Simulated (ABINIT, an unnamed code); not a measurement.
# BaZrO3 (Pm-3m): response to strain, field and displacements, part 4 of 4

Wanted: the second derivatives of the energy of BaZrO3 (Pm-3m) by strain, field and displacement.

ABINIT 10.8.3; DFT LDA, scalar-relativistic, plane waves, PseudoDojo norm-conserving pseudopotentials.

So far. Step 6 (Linear response at Γ): The acoustic modes at Γ come out as far as 0.5 cm⁻¹ from zero, where they should vanish, a small numerical error; the Born charges miss their sum rule by 0.0090 e, which is good. Step 7 (Zone-centre analysis): The rule moves no optical mode by more than 0.1 cm⁻¹.

## Step 9: Finite strains in the unnamed code

Finite strains of the cell give the same constants by another road.

This step: DFT LDA, scalar-relativistic, plane waves, norm-conserving pseudopotentials of its library (PseudoDojo's, some remade) (unnamed code).

The input, input.yaml:

```yaml
crystal:
  lattice:
    - [4.1497159941, 0.0, 0.0]
    - [0.0, 4.1497159941, 0.0]
    - [0.0, 0.0, 4.1497159941]
  atoms:
    - { symbol: Ba, position: [0.0, 0.0, 0.0] }
    - { symbol: Zr, position: [0.5, 0.5, 0.5] }
    - { symbol: O, position: [0.0, 0.5, 0.5] }
    - { symbol: O, position: [0.5, 0.0, 0.5] }
    - { symbol: O, position: [0.5, 0.5, 0.0] }
kpoints:
  mp_grid: { grid: [6, 6, 6] }
hamiltonian:
  xc: lda
  pseudopotentials: { kind: nc, accuracy: standard }
scf:
  occupations: { method: fixed }
output:
  forces: true
  stress: true
  eigenvalues: true
basis:
  ecutwfc: 1197.301
elastic:
  mode: relaxed_ion
```

On the command line:

```
$ dft run input.yaml --threads 16 --pin off --max-ram 32768MiB --backend cpu --events-out ev --progress --plain --runs-dir out
```

Log:

```text
Engine: dft, aarch64-unknown-linux-gnu
Pseudopotentials: kind: nc
Pseudopotential: Ba, nc, valence charge 10, recommended cutoff 770 eV (normal), Ba.nc.paw (PseudoDojo's, or run here from an input of PseudoDojo's; its table is named by hamiltonian.pseudopotentials.accuracy)
Pseudopotential: Zr, nc, valence charge 12, recommended cutoff 952.398519 eV (normal), Zr.nc.paw (PseudoDojo's, or run here from an input of PseudoDojo's; its table is named by hamiltonian.pseudopotentials.accuracy)
Pseudopotential: O, nc, valence charge 6, recommended cutoff 1142.878222 eV (normal), O.nc.paw (PseudoDojo's, or run here from an input of PseudoDojo's; its table is named by hamiltonian.pseudopotentials.accuracy)
Functional definition: SPW92
  exchange = slater_x
  correlation = pw_c
Crystal: 5 atoms, lattice volume = 71.459 Å³
Basis set: ecut = 1197.301 eV, 6763 PW (Γ)
Bands: 25, of which v1, the nominal top of the filled ones, is band 20 counted from 1 (19 counted from 0)
Symmetry: 48 space group operations
Space group: Pm-3m (ITA 221), of the structure as read, at distance tolerance 4.1e-5 Å
k-points: 20 of 216
Non-local potential: Ba, projectors of the file, l = 0: 2, l = 1: 2, l = 2: 2, l = 3: 2
Non-local potential: Zr, projectors of the file, l = 0: 2, l = 1: 2, l = 2: 2
Non-local potential: O, projectors of the file, l = 0: 2, l = 1: 2, l = 2: 1
Initial density: superposition of atomic densities (chi_scale 0.1, normalization cell, long waves kept (reshape's long-wave potential 0.00 eV rms))
Initial wavefunctions: pseudopotential atomic-orbital guess
Functional: x = slater, c = lda
SCF iter   1: F=—  HF=-3501.868699 eV  |F-HF|=—  |Δ(HF+E_count)|=         —  Δρ=5.13e-2  dr2=1.24e0  ethr=3.10e-3  ⟨swp⟩=7.0  Hψ=2306  notcnv=0  defer=45
preconditioner: auto → Resta (q_TF=auto, 2.477 Å⁻¹)  ε∞=3.8  [insulator: Δε(μ)=2.893 eV  Ē_g=16.150 eV  n_scr=18 (ndim 8)  ℏωp=27.1 eV  f_vac=0.000  ε∞_Penn≈3.8]
SCF iter   2: F=—  HF=-3501.553274 eV  |F-HF|=—  |Δ(HF+E_count)|=   3.15e-1  Δρ=2.30e-2  dr2=3.50e-1  ethr=3.09e-3  ⟨swp⟩=3.2  Hψ=906  notcnv=0  defer=50
SCF iter   3: F=—  HF=-3501.459783 eV  |F-HF|=—  |Δ(HF+E_count)|=   9.35e-2  Δρ=1.36e-2  dr2=9.12e-2  ethr=8.76e-4  ⟨swp⟩=3.9  Hψ=928  notcnv=0  defer=51
SCF iter   4: F=—  HF=-3501.438618 eV  |F-HF|=—  |Δ(HF+E_count)|=   2.12e-2  Δρ=2.39e-3  dr2=1.75e-3  ethr=2.28e-4  ⟨swp⟩=3.0  Hψ=851  notcnv=0  defer=53
SCF iter   5: F=—  HF=-3501.438913 eV  |F-HF|=—  |Δ(HF+E_count)|=   2.95e-4  Δρ=6.25e-4  dr2=1.20e-4  ethr=4.37e-6  ⟨swp⟩=2.9  Hψ=947  notcnv=0  defer=56
SCF iter   6: F=—  HF=-3501.438901 eV  |F-HF|=—  |Δ(HF+E_count)|=   1.18e-5  Δρ=1.15e-4  dr2=3.65e-6  ethr=2.99e-7  ⟨swp⟩=2.5  Hψ=866  notcnv=0  defer=55
SCF iter   7: F=—  HF=-3501.439067 eV  |F-HF|=—  |Δ(HF+E_count)|=   1.66e-4  Δρ=2.21e-5  dr2=2.31e-7  ethr=9.12e-9  ⟨swp⟩=2.2  Hψ=870  notcnv=0  defer=55
SCF iter   8: F=—  HF=-3501.439067 eV  |F-HF|=—  |Δ(HF+E_count)|=   4.35e-9  Δρ=4.20e-6  dr2=9.10e-9  ethr=5.77e-10  ⟨swp⟩=2.4  Hψ=823  notcnv=0  defer=55
SCF iter   9: F=—  HF=-3501.439067 eV  |F-HF|=—  |Δ(HF+E_count)|=  1.97e-10  Δρ=6.68e-7  dr2=2.17e-10  ethr=2.27e-11  ⟨swp⟩=2.1  Hψ=839  notcnv=0  defer=55
SCF iter  10: F=—  HF=-3501.439067 eV  |F-HF|=—  |Δ(HF+E_count)|=  1.77e-11  Δρ=2.40e-7  dr2=3.03e-11  ethr=5.42e-13 (applied; sched 1.00e-12)  ⟨swp⟩=2.6  Hψ=911  notcnv=0  defer=55
[...]
SCF 1 converged in 12 iterations: F = -3501.439067 eV  dr2 = 1.98e-15
Crystal: 5 atoms, lattice volume = 71.173 Å³
Basis set: ecut = 1197.301 eV, 6699 PW (Γ)
Symmetry: 16 space group operations
k-points: 40 of 216
Initial density: handed on by an earlier stage of this run
Initial wavefunctions: those handed on with the density
[...]
preconditioner: auto → Resta (q_TF=auto, 2.478 Å⁻¹)  ε∞=3.8  [insulator: Δε(μ)=3.197 eV  Ē_g=16.139 eV  n_scr=18 (ndim 8)  ℏωp=27.1 eV  f_vac=0.000  ε∞_Penn≈3.8]
[...]
SCF 2 converged in 10 iterations: F = -3501.438719 eV  dr2 = 1.08e-14
Crystal: 5 atoms, lattice volume = 71.745 Å³
Basis set: ecut = 1197.301 eV, 6779 PW (Γ)
[...]
preconditioner: auto → Resta (q_TF=auto, 2.475 Å⁻¹)  ε∞=3.8  [insulator: Δε(μ)=3.181 eV  Ē_g=16.102 eV  n_scr=18 (ndim 8)  ℏωp=27.0 eV  f_vac=0.000  ε∞_Penn≈3.8]
[...]
SCF 3 converged in 8 iterations: F = -3501.436933 eV  dr2 = 6.03e-15
Crystal: 5 atoms, lattice volume = 71.602 Å³
[...]
preconditioner: auto → Resta (q_TF=auto, 2.476 Å⁻¹)  ε∞=3.8  [insulator: Δε(μ)=3.191 eV  Ē_g=16.112 eV  n_scr=18 (ndim 8)  ℏωp=27.1 eV  f_vac=0.000  ε∞_Penn≈3.8]
[...]
SCF 4 converged in 3 iterations: F = -3501.438303 eV  dr2 = 7.49e-14
Crystal: 5 atoms, lattice volume = 71.316 Å³
Basis set: ecut = 1197.301 eV, 6707 PW (Γ)
[...]
preconditioner: auto → Resta (q_TF=auto, 2.478 Å⁻¹)  ε∞=3.8  [insulator: Δε(μ)=3.198 eV  Ē_g=16.128 eV  n_scr=18 (ndim 8)  ℏωp=27.1 eV  f_vac=0.000  ε∞_Penn≈3.8]
[...]
SCF 5 converged in 4 iterations: F = -3501.439209 eV  dr2 = 1.17e-15
Crystal: 5 atoms, lattice volume = 71.458 Å³
Basis set: ecut = 1197.301 eV, 6731 PW (Γ)
Symmetry: 8 space group operations
k-points: 52 of 216
[...]
preconditioner: auto → Resta (q_TF=auto, 2.477 Å⁻¹)  ε∞=3.8  [insulator: Δε(μ)=3.182 eV  Ē_g=16.120 eV  n_scr=18 (ndim 8)  ℏωp=27.1 eV  f_vac=0.000  ε∞_Penn≈3.8]
[...]
SCF 6 converged in 10 iterations: F = -3501.438753 eV  dr2 = 7.05e-15
[...]
preconditioner: auto → Resta (q_TF=auto, 2.477 Å⁻¹)  ε∞=3.8  [insulator: Δε(μ)=3.184 eV  Ē_g=16.119 eV  n_scr=18 (ndim 8)  ℏωp=27.1 eV  f_vac=0.000  ε∞_Penn≈3.8]
[...]
SCF iter   5: F=—  HF=-3501.438753 eV  |F-HF|=—  |Δ(HF+E_count)|=  4.55e-13  Δρ=6.59e-8  dr2=2.70e-12  ethr=1.86e-14 (applied; sched 1.00e-12)  ⟨swp⟩=2.2  Hψ=2129  notcnv=0  defer=67
SCF iter   6: F=—  HF=-3501.438753 eV  |F-HF|=—  |Δ(HF+E_count)|=  1.36e-12  Δρ=1.71e-8  dr2=1.06e-13  ethr=6.75e-15 (applied; sched 1.00e-12)  ⟨swp⟩=2.0  Hψ=2024  notcnv=0  defer=67
SCF iter   7: F=-3501.438753 eV  HF=-3501.438753 eV  |F-HF|=4.55e-13  |Δ(HF+E_count)|=  9.09e-13  Δρ=4.04e-9  dr2=7.56e-15  ethr=1.00e-12  ⟨swp⟩=5.2  Hψ=5026  notcnv=0
SCF 7 converged in 7 iterations: F = -3501.438753 eV  dr2 = 7.56e-15
Basis set: ecut = 1197.301 eV, 6739 PW (Γ)
SCF iter   1: F=—  HF=-3501.438988 eV  |F-HF|=—  |Δ(HF+E_count)|=         —  Δρ=1.84e-7  dr2=8.99e-13  ethr=1.00e-12  ⟨swp⟩=6.2  Hψ=6964  notcnv=0  defer=85
preconditioner: auto → Resta (q_TF=auto, 2.477 Å⁻¹)  ε∞=3.8  [insulator: Δε(μ)=3.192 eV  Ē_g=16.120 eV  n_scr=18 (ndim 8)  ℏωp=27.1 eV  f_vac=0.000  ε∞_Penn≈3.8]
SCF iter   2: F=—  HF=-3501.438988 eV  |F-HF|=—  |Δ(HF+E_count)|=  2.73e-12  Δρ=9.40e-8  dr2=2.36e-13  ethr=2.25e-15 (applied; sched 1.00e-12)  ⟨swp⟩=3.3  Hψ=3643  notcnv=0  defer=85
SCF iter   3: F=-3501.438988 eV  HF=-3501.438988 eV  |F-HF|=0.00e0  |Δ(HF+E_count)|=  1.82e-12  Δρ=1.09e-8  dr2=3.83e-14  ethr=1.00e-12  ⟨swp⟩=5.7  Hψ=5342  notcnv=0
SCF 8 converged in 3 iterations: F = -3501.438988 eV  dr2 = 3.83e-14
SCF iter   1: F=—  HF=-3501.438988 eV  |F-HF|=—  |Δ(HF+E_count)|=         —  Δρ=1.83e-7  dr2=8.88e-13  ethr=1.00e-12  ⟨swp⟩=6.7  Hψ=7571  notcnv=0  defer=127
preconditioner: auto → Resta (q_TF=auto, 2.477 Å⁻¹)  ε∞=3.8  [insulator: Δε(μ)=3.192 eV  Ē_g=16.119 eV  n_scr=18 (ndim 8)  ℏωp=27.1 eV  f_vac=0.000  ε∞_Penn≈3.8]
SCF iter   2: F=—  HF=-3501.438988 eV  |F-HF|=—  |Δ(HF+E_count)|=  4.09e-12  Δρ=9.43e-8  dr2=2.47e-13  ethr=2.22e-15 (applied; sched 1.00e-12)  ⟨swp⟩=3.7  Hψ=3741  notcnv=0  defer=127
SCF iter   3: F=—  HF=-3501.438988 eV  |F-HF|=—  |Δ(HF+E_count)|=  4.55e-13  Δρ=1.59e-8  dr2=1.08e-13  ethr=1.00e-12  ⟨swp⟩=6.0  Hψ=5600  notcnv=0
SCF iter   4: F=-3501.438988 eV  HF=-3501.438988 eV  |F-HF|=4.55e-13  |Δ(HF+E_count)|=  9.09e-13  Δρ=1.90e-9  dr2=6.37e-16  ethr=1.00e-12  ⟨swp⟩=5.2  Hψ=4792  notcnv=0
SCF 9 converged in 4 iterations: F = -3501.438988 eV  dr2 = 6.37e-16
SCF converged after 12 iterations
Free energy (F): -3501.439067 eV
Harris-Foulkes:  -3501.439067 eV  (|F-HF|=9.09e-13)
Internal energy: -3501.439067 eV  (E = F + TS)
E sigma→0 (E₀):  -3501.439067 eV
Fermi energy:    9.909286 eV
--- Per-component energies (eV) ---
  E_band       = -82.450055
  E_kinetic    = 1476.723847
  E_local      = -2160.658355  (includes V_loc(G=0)·N_el)
  E_nonlocal   = 34.463204
  E_hartree    = 660.435488
  E_xc         = -791.606148
  E_vxc        = -753.849725  (∫ρ·V_xc dr)
  E_ewald      = -2720.797102
  E_smearing   = -0.000000  (= −TS)
  E_closure    = 0.000000  (closes the sum)
  Σ components = -3501.439067   (vs F -3501.439067, Δ=0.00e0)
--- Forces (eV/Å), atoms counted from 1 ---
  atom   1  Ba    -0.00000000     0.00000000    -0.00000000
  atom   2  Zr     0.00000000    -0.00000000     0.00000000
  atom   3  O      0.00000000     0.00000000     0.00000000
  atom   4  O     -0.00000000    -0.00000000     0.00000000
  atom   5  O      0.00000000     0.00000000     0.00000000
  max |Σ_I F_I| component: 1.19e-28 eV/Å
--- Stress (GPa, compression-positive) ---
       -0.510245       0.000000      -0.000000
        0.000000      -0.510245       0.000000
       -0.000000       0.000000      -0.510245
  P = ⅓ Tr σ = -0.5102 GPa (-5.102 kbar)
--- Band table (eV; the first three rows and the last of 20) ---
  k-point 0: bands = [... 16 lower, 8.8555, 9.7592, 9.7592, 9.7592, 13.1105, 13.1105, 13.1105, 14.5914, ... 1 higher]
  k-point 1: bands = [... 16 lower, 8.6569, 9.0699, 9.6731, 9.6731, 13.1973, 13.7506, 13.7506, 15.0329, ... 1 higher]
  k-point 2: bands = [... 16 lower, 8.3114, 8.3342, 9.5702, 9.5702, 13.3921, 15.0358, 15.0358, 15.9510, ... 1 higher]
  k-point 19: bands = [... 16 lower, 7.3954, 9.9093, 9.9093, 9.9093, 16.0687, 16.0687, 16.0687, 17.1417, ... 1 higher]
--- Elastic constants: 2 strain directions × 4 members + reference (group order 48) ---
  dense FFT box of the reference and of every strained cell: 48×48×48
  strains applied: 11, 23; error gains: componentwise 1.00 (the most a stress slope's error grows in a printed constant), spectral 1.73 (1 for all six strains in a standard setting)
  C = ∂σ_k/∂η_j (tension-positive GPa; Voigt order 11 22 33 23 13 12):
       347.577     85.856     85.856     -0.000     -0.000     -0.000
        85.856    347.577     85.856     -0.000     -0.000     -0.000
        85.856     85.856    347.577     -0.000     -0.000     -0.000
        -0.000     -0.000     -0.000     87.787      0.000      0.000
        -0.000     -0.000      0.000      0.000     87.787      0.000
         0.000     -0.000     -0.000      0.000      0.000     87.787
  reference stress σ⁰ (GPa):      0.510      0.510      0.510     -0.000      0.000     -0.000
  C* (energy form; C + prestress term) asymmetry max|C*_kj − C*_jk| = 1.421e-14 GPa — a small one proves nothing (zero by symmetry where the batch's group is 432, −43m or m−3m); a large one is finite-difference/SCF noise where every solve meets its electron count
  moduli (Voigt/Reuss/Hill, GPa): K = 173.10/173.10/173.10   G = 105.02/101.10/103.06   E = 257.97   ν = 0.252
  mechanically stable: yes (min eigenvalue of sym C = 87.79 GPa)
  strain η (Voigt 11):  stress-route row diagonal C_11 = 347.58 GPa, energy-path curvature d²(F+E_count+ΔE)/dδ²/Ω₀ = 347.58 GPa
    cells at ±δ against ±2δ: C11 347.60 and 347.66 GPa, apart by 0.02 % of the column's largest entry
         δ    σ_11 (GPa)             F (eV)   n_scf  n_hpsi   n_pw
    -4.000e-3      -0.9098       -3501.4387185      10   23704   6752   relax 0 steps, max|allowed force component| 2.11e-28 eV/Å
    -2.000e-3      -0.1923       -3501.4392086       4   15179   6752   relax 0 steps, max|allowed force component| 2.06e-28 eV/Å
     2.000e-3       1.1981       -3501.4383030       3   13965   6776   relax 0 steps, max|allowed force component| 4.42e-29 eV/Å
     4.000e-3       1.8715       -3501.4369326       8   19206   6783   relax 0 steps, max|allowed force component| 3.22e-29 eV/Å
  strain η (Voigt 23):  stress-route row diagonal C_44 = 87.79 GPa, energy-path curvature d²(F+E_count+ΔE)/dδ²/Ω₀ = 87.53 GPa
    cells at ±δ against ±2δ: C44 87.79 and 87.79 GPa, apart by 0.00 % of the column's largest entry
         δ    σ_23 (GPa)             F (eV)   n_scf  n_hpsi   n_pw
    -4.000e-3      -0.3512       -3501.4387534      10   30342   6768   relax 0 steps, max|allowed force component| 4.10e-29 eV/Å
    -2.000e-3      -0.1756       -3501.4389879       4   23350   6776   relax 0 steps, max|allowed force component| 2.31e-28 eV/Å
     2.000e-3       0.1756       -3501.4389879       3   17583   6776   relax 0 steps, max|allowed force component| 7.51e-29 eV/Å
     4.000e-3       0.3512       -3501.4387534       7   23476   6768   relax 0 steps, max|allowed force component| 3.34e-29 eV/Å
```

Wall time 11 s (16 threads of Arm Neoverse V2, shared host); peak memory 1.3 GiB.

Read from the output:

* pressure: -0.5102 GPa
* gap on the k-mesh: 3.201 eV

The Voigt bulk modulus by finite strains is 173.1 GPa.

## Step 10: The two compared

The two runs side by side. Further quantities:

```csv
quantity,ABINIT,unnamed code
C11 (GPa),350.3,347.6
C12 (GPa),87.26,85.86
C13 (GPa),87.26,85.86
C22 (GPa),350.3,347.6
C23 (GPa),87.26,85.86
C33 (GPa),350.3,347.6
C44 (GPa),89.34,87.79
C55 (GPa),89.34,87.79
C66 (GPa),89.34,87.79
```

## Step 11: Outcome

```json
{"space group after relaxation": "Pm-3m", "volume per atom": "14.3 Å³", "highest optical zone-centre mode (no LO-TO term)": "524.5 cm⁻¹", "lowest optical zone-centre mode": "98.0 cm⁻¹", "highest mode moved by the LO-TO term": "713.7 cm⁻¹", "mean high-frequency dielectric constant": "4.89", "largest Born charge in size (third of the trace)": "6.11 e", "mean static dielectric constant": "62.7", "C11, C33, C44, C12 (relaxed ions)": "350.3, 350.3, 89.34, 87.26 GPa", "imaginary optical modes at the zone centre (no q mesh in this session)": "none"}
```

**Reading.** BaZrO3 (Pm-3m) has a bulk modulus of 174.9 GPa (Voigt mean, relaxed ions). With an inversion centre the piezoelectric tensor vanishes by symmetry. At the LDA level the optical modes of BaZrO3 (Pm-3m) at the zone centre (no LO-TO term) run from 98 to 525 cm⁻¹. Along the directions run, the highest mode that the macroscopic field moves lies at 714 cm⁻¹. Lattice motion raises the mean dielectric constant from 4.886 to 62.67. Clamped and relaxed constants agree within 0.5 GPa. Strain response and finite strains agree within 0.8 % of the largest constant. These are harmonic frequencies at zero temperature: anharmonic shifts and linewidths and thermal expansion are left out. Spin-orbit coupling is left out, which can matter for the heavy elements here. The published file for Ba has no f projectors, which tends to make oxide cells too large.

Computed beside measured:

| quantity | measured | LDA PseudoDojo norm-conserving, ABINIT |
| --- | --- | --- |
| lattice constant a (Å) | 4.192 | 4.150 (-1.0 %) |
| static dielectric constant (mean of the tensor) | 40 | 62.67 (+56.7 %) |
| infrared mode, TO1 at Gamma, T1u (cm⁻¹) | 116 | 98 (-15.5 %) |
| infrared mode, TO2 at Gamma, T1u (cm⁻¹) | 214 | 196 (-8.6 %) |
| infrared mode, TO3 at Gamma, T1u (cm⁻¹) | 520 | 524 (+0.9 %) |

Measured values from arxiv:cond-mat/0602127 (2006), arxiv:1312.3131 (2013) and arxiv:1907.02008 (2019).

**Verdict.** Measured modes were matched to the nearest mode of that symmetry; at LDA PseudoDojo norm-conserving, ABINIT, 3 of them have a partner, and the computed frequencies miss them by 8.3 % on average (mean signed -7.7 %), which is a clear miss. The lattice constant a is off by -1.0 %: fair agreement. The static dielectric constant is off by +56.7 %. The grades are ours: good and fair within 0.7 and 1.5 % for the lattice constant a, 10 and 25 % for the static dielectric constant and 3 and 7 % for the infrared mode. Zero-point motion and thermal expansion (measured at up to 300 K) are not in the computed lattice constants, static dielectric constant and infrared mode.

[Host names and launcher messages were left out of these logs when they were recorded.]

[Logs are printed without paths, hosts, clocks, repeated set-up lines and the standing remarks that a program may print on its own settings, such as how far it seeks lower states.]

[Hosts, paths, dates, database ids (printed as entryN), source tags and the programs' standing remarks are cut or masked in the printed files.]
